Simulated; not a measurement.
# CuAs2O4 (Trippkeite): exchange against the Hubbard U, a fit and a prediction

How does one exchange coupling of CuAs2O4 (Trippkeite) follow the Hubbard U? One row of the series is withheld as a test of the fit.

Calculated with an electronic-structure code; PBEsol with U = 6 eV on Cu d; plane-wave spin-polarised DFT, collinear, default PAW files, exchange couplings from one run's states.

In doubt: couplings from runs with rigid moments are approximate, which bears on exchange couplings and what follows from them.

**1. Set-up**

Symmetry: P4_2/mbc, No. 135, tetragonal system. The conventional cell has a = 8.592 Å, b = 8.592 Å, c = 5.573 Å, α = 90.00°, β = 90.00°, γ = 90.00°. Nearest to Cu lie 6 O at 1.95 to 2.47 Å. Nearest to As lie 3 O at 1.76 to 1.81 Å. O has 2 As at 1.81 Å and 1 Cu at 2.47 Å nearest. Nearest to O lie 1 As at 1.76 Å and 2 Cu at 1.95 Å. Farther neighbours and most contacts between anions are not listed.

**2. The reference run**

The input, input.yaml:

```yaml
crystal:
  lattice:
    - [8.592, 0.0, 0.0]
    - [0.0, 8.592, 0.0]
    - [0.0, 0.0, 5.573]
  atoms:
    - { symbol: Cu, position: [0.0, 0.5, 0.25], spin: 0.7 }
    - { symbol: Cu, position: [0.5, 0.0, 0.75], spin: 0.7 }
    - { symbol: Cu, position: [0.0, 0.5, 0.75], spin: 0.7 }
    - { symbol: Cu, position: [0.5, 0.0, 0.25], spin: 0.7 }
    - { symbol: As, position: [0.2008, 0.1613, 0.0] }
    - { symbol: As, position: [0.8387, 0.2008, 0.5] }
    - { symbol: As, position: [0.7992, 0.8387, 0.0] }
    - { symbol: As, position: [0.1613, 0.7992, 0.5] }
    - { symbol: As, position: [0.7008, 0.3387, 0.0] }
    - { symbol: As, position: [0.3387, 0.2992, 0.5] }
    - { symbol: As, position: [0.2992, 0.6613, 0.0] }
    - { symbol: As, position: [0.6613, 0.7008, 0.5] }
    - { symbol: O, position: [0.7034, 0.2034, 0.25] }
    - { symbol: O, position: [0.7966, 0.7034, 0.75] }
    - { symbol: O, position: [0.2966, 0.7966, 0.25] }
    - { symbol: O, position: [0.2034, 0.2966, 0.75] }
    - { symbol: O, position: [0.2966, 0.7966, 0.75] }
    - { symbol: O, position: [0.2034, 0.2966, 0.25] }
    - { symbol: O, position: [0.7034, 0.2034, 0.75] }
    - { symbol: O, position: [0.7966, 0.7034, 0.25] }
    - { symbol: O, position: [0.0971, 0.6246, 0.0] }
    - { symbol: O, position: [0.3754, 0.0971, 0.5] }
    - { symbol: O, position: [0.9029, 0.3754, 0.0] }
    - { symbol: O, position: [0.6246, 0.9029, 0.5] }
    - { symbol: O, position: [0.5971, 0.8754, 0.0] }
    - { symbol: O, position: [0.8754, 0.4029, 0.5] }
    - { symbol: O, position: [0.4029, 0.1246, 0.0] }
    - { symbol: O, position: [0.1246, 0.5971, 0.5] }
magnetization:
  spin_polarized: true
kpoints:
  mp_grid: { grid: [4, 4, 6] }
  band_path:
    path:
      - [0.0, 0.0, 0.0]
      - [0.5, 0.0, 0.0]
      - [0.5, 0.5, 0.0]
      - [0.0, 0.0, 0.0]
      - [0.0, 0.0, 0.5]
      - [0.5, 0.5, 0.5]
      - [0.0, 0.5, 0.0]
    npoints: 11
hamiltonian:
  xc: pbesol
  hubbard:
    sites: [{ species: Cu, l: d, u_eff: 6.0, starting_ns: occupation_matrices }]
scf:
  occupations: { method: fermi_dirac, width: 0.02 }
  lower_state_search: "off"
output:
  write_bands: true
  eigenstates:
    nscf_kmesh: { grid: [4, 4, 6] }
    top_band: c219
    exchange_couplings: { magnetic: [{ species: Cu }], moments: rigid }
checkpoint:
  read: ground.run
```

Command:

```bash
> dft run input.yaml --threads 32 --pin off --max-ram 143360MiB --backend cuda --events-out ev --progress --plain --runs-dir out
```

Numbers of over 12 decimals in the logs are rounded to 6 here.

Output:

```text
Warning: checkpoint.read: this deck types DFT+U occupations (hamiltonian.hubbard.sites[].starting_ns) that are not shown to be those of the saved run. The run lays them and its moments on the saved charge alone, without the saved matrices and orbitals. Where it can, it adopts starting moments for atoms that the deck gives none. It can end on another state than the saved one. A deck that types no starting_ns takes the saved state as far as its other differences allow
[...]
k-point 23 ↓: bands = ["-104.7488", "-104.7488", "-104.7488", "-104.7488", "-62.5045", "-62.5045", "-62.5045", "-62.5045", "-62.4508", "-62.4508", "-62.4508", "-62.4508", "-61.9019", "-61.9019", "-61.9019", "-61.9019", "-29.4449", "-29.4449", "-29.4449", "-29.4449", "-29.4448", "-29.4448", "-29.4448", "-29.4448", "-29.4219", "-29.4219", "-29.4219", "-29.4219", "-29.4219", "-29.4219", "-29.4219", "-29.4219", "-29.32 [...]
Occupation matrices written to <dir>
[key lines of the parts left out:]
SCF converged after 17 iterations
```

The job ended after 10 s (1 × NVIDIA GB200 with 32 threads of Arm Neoverse V2, shared host; peak memory 3.6 GiB).

The state is ferromagnetic, the couplings are taken by the formula for rigid moments, and E = −Σ J_ij e_i·e_j over ordered pairs of unit vectors. The series follows the Cu–Cu pairs at 2.79 Å that are the strongest in this run. The other runs read the same saved state with another U_eff and converge it again.

**3. The series**

| U (eV) | J (meV) | mean-field temperature (K) | largest moment (μB) | cheapest rotation on the mesh | gap |
| --- | --- | --- | --- | --- | --- |
| 0 | -1.762 | 25.4 | 0.62 | negative | open |
| 3.6 | ? | ? | ? | ? | ? |
| 6 | -0.9101 | 12.0 | 0.67 | negative | open |
| 8.4 | -0.6617 | 9.01 | 0.70 | negative | open |

The cheapest rotation is the lowest energy of a small turn of the moments; a negative one marks a state that is not the lowest by its couplings. Wanted: J at U = 3.6 eV.

**4. The fit**

As a first guess: antiferromagnetic exchange by virtual hops, direct or through an anion, goes as t²/(U + Δ) in its simplest form, with a hopping t and an offset Δ that U does not change. Then 1/|J| is a straight line in U: 1/|J| = a + b U.

| x = U | y = 1/\|J\| | x − x̄ | y − ȳ | fit |
| --- | --- | --- | --- | --- |
| 0 | 0.5675 | -4.8 | -0.492 | 0.5419 |
| 6 | 1.099 | 1.20 | 0.0396 | 1.189 |
| 8.4 | 1.511 | 3.60 | 0.452 | 1.447 |

With x̄ = 4.8 and ȳ = 1.059, least squares gives b = Σ(x − x̄)(y − ȳ)/Σ(x − x̄)² = 0.1078 and a = ȳ − b x̄ = 0.5419. At x = 3.6 the line gives y = 0.9299, so J = -1.08 meV.

**5. Outcome**

| Property | Result |
| --- | --- |
| J predicted by the fit | -1.08 meV |
| J of the withheld run | -1.17 meV |
| mean-field temperature of the withheld run | 15.5 K |
| largest moment of the withheld run | 0.648 μB |
| its cheapest rotation and gap | negative, open |

The fit predicts -1.08 meV, and the withheld run gave -1.17 meV: a miss of 8.1 %. The line holds the rows used within 8 % of J. No offset Δ is read from this fit. A straight line in J itself holds these rows as well or better (within 5 %), so the series does not single out the hopping form. In 4 of the 4 runs the program gave no Tyablikov temperature (state not lowest). In every row the state is not the lowest by its own couplings, so another order may lie lower. Where the cheapest rotation is negative the state is not the lowest by its own couplings, or nearly so, and the mean-field temperature can be that of another order; the fit is made on J alone.

Caveats: Couplings at rigid moments can miss size and sign. Temperatures are mean-field values for classical spins, which lie above the model's own transition. Against total energies, these couplings put the other orders at 0.47 meV («antiferro +−+−», self-consistent 0.73), -1.7 meV («ferri +++−», self-consistent 3.9), -3.8 meV («antiferro ++−−», self-consistent 7.1) and -3.3 meV («antiferro +−−+», self-consistent 7.7) a magnetic atom above «ferro ++++» (free energies at a smearing of 0.02 eV; pairs out to 10.3 Å, the last 1 Å of which moves the sums by up to 0.0011 meV; q in fractions of the reciprocal vectors of the smallest cell). The cell is a database entry; whether it is the phase that this substance takes at low temperature was not checked, so the results belong to this structure alone. The program's own search for lower states was off in the run that this rests on.

[Logs and program files are shortened in this print: banners, set-up blocks, solver, clock and traceback lines can be left out without a mark of their own.]

[Logs are printed without paths, hosts, clocks, repeated set-up lines and the standing remarks that a program may print on its own settings, such as how far it seeks lower states.]

[Hosts, paths, dates, database ids (printed as entryN), source tags and the programs' standing remarks are cut or masked in the printed files.]

[Where a cell is said to come from a database of computed structures, the database is the Materials Project.]
